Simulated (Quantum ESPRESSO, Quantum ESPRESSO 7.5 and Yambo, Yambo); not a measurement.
# CuBiSeO (P4/nmm): Bethe-Salpeter spectra with Yambo

Wanted: excitons and ε₂ of CuBiSeO (P4/nmm), with cost.

Method: LDA and many-body steps on it, plane waves, in Quantum ESPRESSO 7.5 and Yambo 5.3.0.

In doubt: a PseudoDojo file used here is known to give poor structures and forces, which bears on pressures, cells, forces and phonons.

## 1. Set-up

It takes space group P4/nmm (No. 129, tetragonal). The conventional cell has a = 3.922 Å, b = 3.922 Å, c = 8.913 Å, α = 90.00°, β = 90.00°, γ = 90.00°. Nearest to Cu lie 4 Se at 2.49 Å and 4 Cu at 2.77 Å. Nearest to Bi lie 4 O at 2.32 Å and 4 Se at 3.24 Å. Nearest to Se lie 4 Cu at 2.49 Å and 4 Bi at 3.24 Å. Nearest to O lie 4 Bi at 2.32 Å. Farther neighbours and most contacts between anions are not listed.

The lattice is a measured one from papers, the positions are the Materials Project's; both are kept fixed. Spin-orbit coupling is left out unless a step names it.

## 2. Empty states on the mesh, 4×4×1 mesh, 274 bands

This step: Quantum ESPRESSO 7.5; DFT, LDA, plane waves, norm-conserving pseudopotentials.

The sums over transitions need many empty states on a uniform mesh; this step solves for them.

pw.in reads:

```
&control
  calculation = 'nscf'
  prefix = 'x'
  outdir = 'o'
  pseudo_dir = 'pseudo'
/
&system
  ibrav = 0
  nat = 8
  ntyp = 4
  ecutwfc = 104.0
  nbnd = 274
  force_symmorphic = .true.
/
&electrons
  conv_thr = 1e-9
  electron_maxstep = 80
  diago_full_acc = .true.
  diago_thr_init = 5e-6
/
ATOMIC_SPECIES
  Cu 63.546 Cu.upf
  Bi 208.98 Bi.upf
  Se 78.971 Se.upf
  O 15.999 O.upf
CELL_PARAMETERS angstrom
  3.9221000000 0.0000000000 0.0000000000
  0.0000000000 3.9221000000 0.0000000000
  0.0000000000 0.0000000000 8.9133000000
ATOMIC_POSITIONS crystal
  Cu 0.0000000000 0.0000000000 0.5000000000
  Cu 0.5000000000 0.5000000000 0.5000000000
  Bi 0.0000000000 0.5000000000 0.8601790000
  Bi 0.5000000000 0.0000000000 0.1398210000
  Se 0.5000000000 0.0000000000 0.6728240000
  Se 0.0000000000 0.5000000000 0.3271760000
  O 0.5000000000 0.5000000000 0.0000000000
  O 0.0000000000 0.0000000000 0.0000000000
K_POINTS automatic
  4 4 1 0 0 0
```

Run with:

```
$ OMP_NUM_THREADS=1 mpirun -n 4 pw.x -nk 4 -in pw.in > pw.out
```

The program printed:

```text
Program PWSCF v.7.5 starts

     This program is part of the open-source Quantum ESPRESSO suite
     for quantum simulation of materials; please cite
         "P. Giannozzi et al., J. Phys.:Condens. Matter 21 395502 (2009);
         "P. Giannozzi et al., J. Phys.:Condens. Matter 29 465901 (2017);
         "P. Giannozzi et al., J. Chem. Phys. 152 154105 (2020);
     in publications or presentations arising from this work. More details at

     Atomic positions and unit cell read from directory:
     o/x.save/

     Message from routine setup:
[...]
-133.3700-133.3700 -97.3587 -97.3587 -78.5721 -78.5721 -78.5613 -78.5613
[...]
15.5050  15.5050  16.6533  16.6533  17.0254  17.0254  18.3417  18.3417
     [... 23 further rows ...]
    76.0293  76.0293  76.5776  76.5776  76.7253  76.7253  77.8031  77.8031
    78.4098  78.4099

          k = 0.2500 0.2500 0.0000 ( 16565 PWs)   bands (ev):

     [... further k-points ...]

     highest occupied, lowest unoccupied level (ev):    13.4832   13.9673

     XML data file, pseudopotentials, collected wavefunctions

=------------------------------------------------------------------------------=
   JOB DONE.
=------------------------------------------------------------------------------=
```

Run time: 83 s. Hardware: 4 MPI ranks of Intel Xeon 6975P-C (Granite Rapids), shared host; peak memory 1.9 GiB; 5.1 min of CPU time.

Numbers from this step:

```
gap                                                           : 0.4841 eV
k of the valence top                                          : 0, 0.25, 0
k of the conduction bottom                                    : 0, 0, 0
least direct gap                                              : 0.6743 eV
k points computed                                             : 6
lowest point of the top converged band, above the valence top : 64.6599 eV
```

On this mesh the gap is 0.484 eV.

The density comes from a self-consistent run that is not shown.

## 3. Conversion and set-up

This step: Yambo 5.3.0; conversion and set-up on LDA, plane waves, norm-conserving pseudopotentials.

The states are converted to the many-body program's format and the q mesh is built.

Run with:

```
$ (cd o/x.save; p2y > p2y.log; mv SAVE ../..); yambo > setup.log
```

The program printed:

```text
 Yambo, version 5.3.0

 [02] CORE Variables Setup
 =========================

  [02.01] Unit cells
  ==================

  Cell kind             :  Unknown
  Atoms in the cell     :  Cu  Bi  Se  O
  number of Cu atoms    :  2
  number of Bi atoms    :  2
  number of Se atoms    :  2
  number of O  atoms    :  2

  List of atomic masses
  Mass of Cu    :  63.54600
  Mass of Bi    :  208.9800
  Mass of Se    :  78.97100
  Mass of O     :  15.99900

  List of atomic coordinates    : [cc]
  Cu1       :  0.000000  0.000000  8.421848  order 1
[...]
==========================================

 IBZ Q-points                                      :   6
 BZ  Q-points                                      :  16

 K/Q-points units:
 rlu = crystal or reduced units; cc = cartesian coordinates; iku = interal k-units

 Q [1]          [rlu]:  0.000000  0.000000  0.000000
 Q [2]          [rlu]:  0.000000  0.250000  0.000000
 Q [3]          [rlu]:  0.000000 -0.500000  0.000000
 Q [4]          [rlu]:  0.250000  0.250000  0.000000
 Q [5]          [rlu]:  0.250000 -0.500000  0.000000
 Q [6]          [rlu]: -0.500000 -0.500000  0.000000

  [03.01] X indexes
  =================

   [03.01.01] Sigma indexes
   ========================

 [06] Game Over & Game summary
```

## 4. Screening and self-energy, 4×4×1 mesh, 274 bands, screening to 149.7 eV

G0W0 replaces the xc potential by the self-energy, built once from these orbitals. Only a window of levels is corrected, while the sums run over the empty bands that the input names.

This step: G0W0 on LDA, plane waves, norm-conserving pseudopotentials.

gw1.in reads:

```
HF_and_locXC
gw0
dyson
ppa
em1d
rim_cut
RandQpts= 1000000
RandGvec= 1 RL
EXXRLvcs= 104 Ry
VXCRLvcs= 416 Ry
Chimod= "HARTREE"
% BndsRnXp
 1 | 274 |
%
NGsBlkXp= 11 Ry
% LongDrXp
 1 | 1 | 1 |
%
% GbndRnge
 1 | 274 |
%
DysSolver= "n"
ExtendOut
PPAPntXp= 27.21138 eV
% QPkrange
 2 | 2 | 71 | 74 |
 1 | 1 | 71 | 74 |
%
```

Run with:

```
$ OMP_NUM_THREADS=2 mpirun -n 2 yambo -F gw1.in -J gw1 -C gw1 > gw1.log
```

The program printed:

```text
 Yambo, version 5.3.0

 [02] CORE Variables Setup
 =========================

  [... cell, symmetries and grids as in the set-up ...]

  [02.05] Energies & Occupations
  ==============================

  [X] === General ===
  [X] Electronic Temperature                        :  0.000000  0.000000 [eV K]
  [X] Bosonic    Temperature                        :  0.000000  0.000000 [eV K]
  [X] Finite Temperature mode                       : no
  [X] El. density                                   :  0.10502E+25 [cm-3]
[...]
Sc/G damping                                     :  0.100000 ev
   Sc bands terminator                              : no
   Sx RL components                                 :  16487

   QP @ state[ 1 ] K range                          :  1  2
   QP @ state[ 1 ] b range                          :   71   74
   GF energies kind                                 : Slater exchange(X)+Perdew & Wang(C)
   GF WF`s kind                                     : Slater exchange(X)+Perdew & Wang(C)
   Xs energies kind                                 : Slater exchange(X)+Perdew & Wang(C)
   Xs WF`s kind                                     : Slater exchange(X)+Perdew & Wang(C)

 [11] Game Over & Game summary
```

This step gave:

| Item | Value |
| --- | --- |
| G0W0 gap on the points computed | 0.9686 eV |
| starting gap on the mesh | 0.4841 eV |
| k of the valence top | 0, 0.25, 0 |
| k of the conduction bottom | 0, 0, 0 |
| least direct G0W0 gap on the computed points | 1.161 eV |

The gap on the mesh goes from 0.48 eV to 0.97 eV, a correction of +0.48 eV.

The gap opens by 0.485 eV; the next steps shift the empty bands rigidly by 0.486 eV.

## 5. Excitons

Light makes an electron and a hole together. The Bethe-Salpeter equation adds their screened attraction and their exchange, in a window of bands around the gap.

This step: Bethe-Salpeter equation on LDA with a scissors shift, plane waves, norm-conserving pseudopotentials.

bse3.in reads:

```
optics
bss
bse
em1s
dipoles
rim_cut
RandQpts= 1000000
RandGvec= 1 RL
Chimod= "HARTREE"
BSKmod= "SEX"
BSEmod= "resonant"
BSSmod= "d"
BSENGexx= 30 Ry
BSENGBlk= 6 Ry
% BSEQptR
 1 | 1 |
%
% BSEBands
 53 | 80 |
%
% BEnRange
 0 | 6 | eV
%
% BDmRange
 0.1 | 0.1 | eV
%
BEnSteps= 121
% BLongDir
 1 | 0 | 0 |
%
% BndsRnXs
 1 | 165 |
%
NGsBlkXs= 6 Ry
% LongDrXs
 1 | 1 | 1 |
%
% KfnQP_E
 0.486 | 1.0 | 1.0 |
%
WRbsWF
```

Run with:

```
$ OMP_NUM_THREADS=2 mpirun -n 2 yambo -F bse3.in -J bse3 -C bse3 > bse3.log
```

The program printed:

```text
 Yambo, version 5.3.0

 [02] CORE Variables Setup
 =========================

  [... cell, symmetries and grids as in the set-up ...]

  [02.05] Energies & Occupations
  ==============================

  [X] === General ===
  [X] Electronic Temperature                        :  0.000000  0.000000 [eV K]
  [X] Bosonic    Temperature                        :  0.000000  0.000000 [eV K]
  [X] Finite Temperature mode                       : no
  [X] El. density                                   :  0.10502E+25 [cm-3]
  [X] Fermi Level                                   :  13.48324 [eV]

  [X] === Gaps and Widths ===
  [X] Conduction Band Min                           :  0.484104 [eV]
  [X] Valence Band Max                              :  0.000000 [eV]
  [X] Filled Bands                                  :   72
  [X] Empty Bands                                   :   73  274
  [X] Direct Gap                                    :  0.674272 [eV]
  [X] Direct Gap localized at k                     :  1
  [X] Indirect Gap                                  :  0.484104 [eV]
  [X] Indirect Gap between kpts                     :  2  1
  [X] Last valence band width                       :  1.042999 [eV]
  [X] 1st conduction band width                     :  1.686867 [eV]

 [03] Transferred momenta grid and indexing
 ==========================================

 [BZ sampling] Q-grid is User defined and/or read from the database

 IBZ Q-points                                      :   6
 BZ  Q-points                                      :  16

 K/Q-points units:
 rlu = crystal or reduced units; cc = cartesian coordinates; iku = interal k-units

 Q [1]          [rlu]:  0.000000  0.000000  0.000000
 Q [2]          [rlu]:  0.000000  0.250000  0.000000
 Q [3]          [rlu]:  0.000000 -0.500000  0.000000
 Q [4]          [rlu]:  0.250000  0.250000  0.000000
 Q [5]          [rlu]:  0.250000 -0.500000  0.000000
 Q [6]          [rlu]: -0.500000 -0.500000  0.000000

  [03.01] X + BSE indexes
  =======================

   [03.01.01] Sigma indexes
   ========================

 [04] Coloumb potential Random Integration (RIM)
 ===============================================

  [04.01] RIM initialization
  ==========================

  * Diagonal components only detected *

  8 x (sBL volume)        :  0.134041 [a.u.]
  sBZ random points       :  1000000
  Points outside the sBZ  :   7992674
  RL volume               :  0.268082 [a.u.]
  Integrated volume       :  0.268327 [a.u.]

  [04.02] RIM integrals
  =====================

  Gamma point sphere radius             :  0.092832 [a.u.]
  Points outside the sphere             :   799627
  [Int_sBZ(q=0) 1/q^2]*(Vol_sBZ)^(-1/3) =:  7.408415
                                 should be <:  7.795600

  Summary of Coulomb integrals for non-metallic bands |Q|[au] RIM/Bare

  Q [1] 0.100000E-4 0.950333 * Q [2] 0.211935 0.900235
  Q [4] 0.299721 0.961888 * Q [3] 0.423870 0.975721
  Q [5] 0.473901 0.982650 * Q [6] 0.599442 0.989317

 [WARNING] [Xs] User bands 1-165 break level degeneracy

 [05] External/Internal QP corrections
 =====================================

 [QP_apply] Action to be applied: USER defined scissor

  [05.01]  QP corrections report
  ==============================

  [K+QP] === General ===
  [K+QP] Electronic Temperature                     :  0.000000  0.000000 [eV K]
  [K+QP] Bosonic    Temperature                     :  0.000000  0.000000 [eV K]
  [K+QP] Finite Temperature mode                    : no
  [K+QP] El. density                                :  0.10502E+25 [cm-3]
  [K+QP] Fermi Level                                :  0.000000 [eV]

  [K+QP] === Gaps and Widths ===
  [K+QP] Conduction Band Min                        :  0.970104 [eV]
  [K+QP] Valence Band Max                           :  0.000000 [eV]
  [K+QP] Filled Bands                               :   72
  [K+QP] Empty Bands                                :   73  274
  [K+QP] Direct Gap                                 :  1.160272 [eV]
  [K+QP] Direct Gap localized at k                  :  1
  [K+QP] Indirect Gap                               :  0.970104 [eV]
  [K+QP] Indirect Gap between kpts                  :  2  1
  [K+QP] Last valence band width                    :  1.042999 [eV]
  [K+QP] 1st conduction band width                  :  1.686867 [eV]

  [coarse-grid] Minimum Bare Gap        [ev]:  0.484104
  [coarse-grid] Minimum Gap Correction  [ev]:  0.486000

  Eqp @ K [1]
  -206.8139 -206.8139 -154.1078 -154.1078 -146.8625 -146.8625 -146.8533 -146.8533
  -146.8533 -146.8533 -110.8434 -110.8405  -92.0555  -92.0553  -92.0445  -92.0445
  -92.04431 -92.04431 -68.72751 -68.72751 -68.70701 -68.70701 -68.68708 -68.68330
  -47.56915 -47.56915 -47.56909 -47.56909 -47.56811 -47.56810 -47.55941 -47.55928
  -47.55712 -47.55706 -23.57240 -23.37986 -23.37986 -23.36968 -23.36156 -23.32772
  -23.31591 -23.30759 -23.30759 -23.28667 -19.92349 -17.32494 -13.82664 -13.63321
[...]
[... 6 further rows ...]
[...]
Eqp @ K [2]
[...]
[... 6 further rows ...]
[...]
Eqp @ K [3]
[...]
[... 6 further rows ...]
[...]
Eqp @ K [4]
[...]
[... 6 further rows ...]
[...]
Eqp @ K [5]
[...]
[... 6 further rows ...]
[...]
Eqp @ K [6]
[...]
1.332758  1.332759  3.297258  3.297258  4.650645  4.650646  6.123764  6.123764
     [... 6 further rows ...]
   25.59892  25.59892  26.23627  26.23627  26.56958  26.56958  27.42240  27.42240
   27.67403  27.67403  29.48023  29.48023  29.81200  29.81200  29.95825  29.95825

 [06] Dipoles
 ============

  [06.01] Setup: observables and procedures
  =========================================

  [WARNING] [x,Vnl] slows the Dipoles computation. To neglect it rename the ns.kb_pp file

  [WARNING] [r,Vnl^pseudo] included in position and velocity dipoles.

  [WARNING] In case H contains other non local terms, these are neglected

 [07] Static Dielectric Matrix
 =============================

 [WR./bse3//ndb.em1s]------------------------------------------------------------
  Brillouin Zone Q/K grids (IBZ/BZ)                :   6  16   6  16
  RL vectors                                       :  19677 [WF]
  Coulomb cutoff potential                         : none
  Electronic Temperature                           :  0.000000 [K]
  Bosonic    Temperature                           :  0.000000 [K]
  Static diel. fun.  energies                      : Slater exchange(X)+Perdew & Wang(C)
  wavefunctions                                    : Slater exchange(X)+Perdew & Wang(C)
  Global Gauge                                     : length
  X matrix size                                    :  237
  X band range                                     :    1  165
  X e/h energy range                               : -1.000000 -1.000000 [eV]
  X Time ordering                                  : T
  X Hxc Kernel                                     : HARTREE
  X Drude frequency                                :  0.000000  0.000000
  X poles                                          :  100.0000 [o/o]
  RL vectors in the sum                            :  19677
  [r,Vnl] included                                 : yes
  Field direction                                  :  0.577350E-5  0.577350E-5  0.577350E-5
  BZ energy Double Grid                            : no
  BZ energy DbGd points                            : 0
  BZ Q point size factor                           : -1.000000
  X Optical Averaged directions                    : none

 [08] Bethe Salpeter Equation driver
 ===================================

  [08.01] Bethe Salpeter Equation @q1
  ===================================

   [08.01.01] Transition pre-analysis @q1
   ======================================

   [08.01.02] Transition Groups build-up @q1
   =========================================

   [BSK] Transition groups (total):  12
   [BSK] Size (resonant):  2560
   [BSK]         (total):  2560
   [BSK] N. of matrices :  1

   [08.01.03] Loading Dipoles @q1
   ==============================

   [08.01.04] Independent Particles properties @q1
   ===============================================

   ==========================================================

   [BSE] Exchange components :  2629
   [BSE] Correlation components :   237   791

    [08.01.05.01] Screened interaction header I/O
    =============================================

    [08.01.05.02] Main kernel loop
    ==============================

    [08.01.05.03] Wave-Function Phases
    ==================================

    [BSE] WF phases found       :  61.16071 [o/o]

   [08.01.06] BSE solver(s) @q1
   ============================

   [08.01.07] Diago Solver @q1
   ===========================

 [11] Game Over & Game summary
```

Numbers from this step:

```yaml
transitions_in_the_window: 2560
direct_gap_of_the_transition_levels: 1.160 eV
lowest_state: 1.030 eV
first_strong_exciton_over_a_fiftieth_of_the_strongest_listed: 1.030 eV
binding_of_the_lowest_state_below_the_direct_gap: 0.1303 eV
coulomb_term_of_one_mesh_cell: 0.1731 eV
```

The binding is 0.75 times the screened Coulomb term of one mesh cell (0.17 eV), so it is not shown settled.

The lowest state lies at 1.030 eV, 0.130 eV under the direct gap.

Lines within 3 meV are set at the lowest of them, and the highest group, which the list may cut short, is left out. Lines of the exciton spectrum (strongest = 100):

```tsv
position (eV)	lines merged	strength, relative
1.030	2	100
1.450	1	0.0
1.613	2	0.0
1.873	1	0.0
1.922	2	69
1.938	1	0.0
1.947	1	0.0
2.037	1	0.0
2.069	2	0.0
2.122	2	31
2.131	1	0.0
2.136	1	0.0
2.207	2	32
2.212	1	0.0
2.225	1	0.0
2.232	1	0.0
2.237	1	0.0
```

Field along x; broadening 0.1 eV; transition window only. Limits: finite bands, cutoff and mesh; d shell near the gap, gap tends to lie low; no spin-orbit coupling; coarse k mesh; exciton not shown settled in the k mesh. Table of ε₂ by photon energy; read off at these points:

```tsv
photon energy (eV)	BSE	no electron-hole interaction
0.00	0.401	0.315
0.15	0.497	0.379
0.30	0.646	0.471
0.50	1.03	0.684
0.65	1.72	1.00
0.80	3.76	1.71
0.95	13.3	3.94
1.05	20.7	9.12
1.15	9.30	19.5
1.30	3.50	7.15
1.45	2.54	2.89
1.60	2.99	2.14
1.80	8.16	2.83
1.95	17.8	6.13
2.10	15.9	12.7
2.25	17.5	14.5
2.40	28.2	16.0
2.45	24.0	18.3
2.60	14.2	24.3
2.75	13.5	15.4
2.90	11.4	12.6
3.05	16.2	10.7
3.10	14.0	12.3
3.25	10.4	14.9
3.40	9.52	10.7
3.55	10.7	8.76
3.75	14.0	11.6
3.90	18.9	12.2
3.95	20.7	12.6
4.05	17.1	18.9
4.20	11.4	15.5
4.40	11.5	12.3
4.55	9.79	11.1
4.70	12.2	9.05
4.85	15.1	11.0
5.05	8.68	13.6
5.20	12.6	8.77
5.35	12.4	12.1
5.50	8.25	11.6
5.70	13.8	10.1
5.85	9.67	13.8
6.00	7.49	10.5
```

(Part 1 of 3 ends here.)

[Paths, hosts, dates, memory and timing lines, banners, echoed tables and standing remarks are left out of the program output.]

[Logs are printed without paths, hosts, clocks, repeated set-up lines and the standing remarks that a program may print on its own settings, such as how far it seeks lower states.]

[Runs of the session that timed out or met a known fault of the program may be left out.]

[Hosts, paths, dates, database ids (printed as entryN), source tags and the programs' standing remarks are cut or masked in the printed files.]
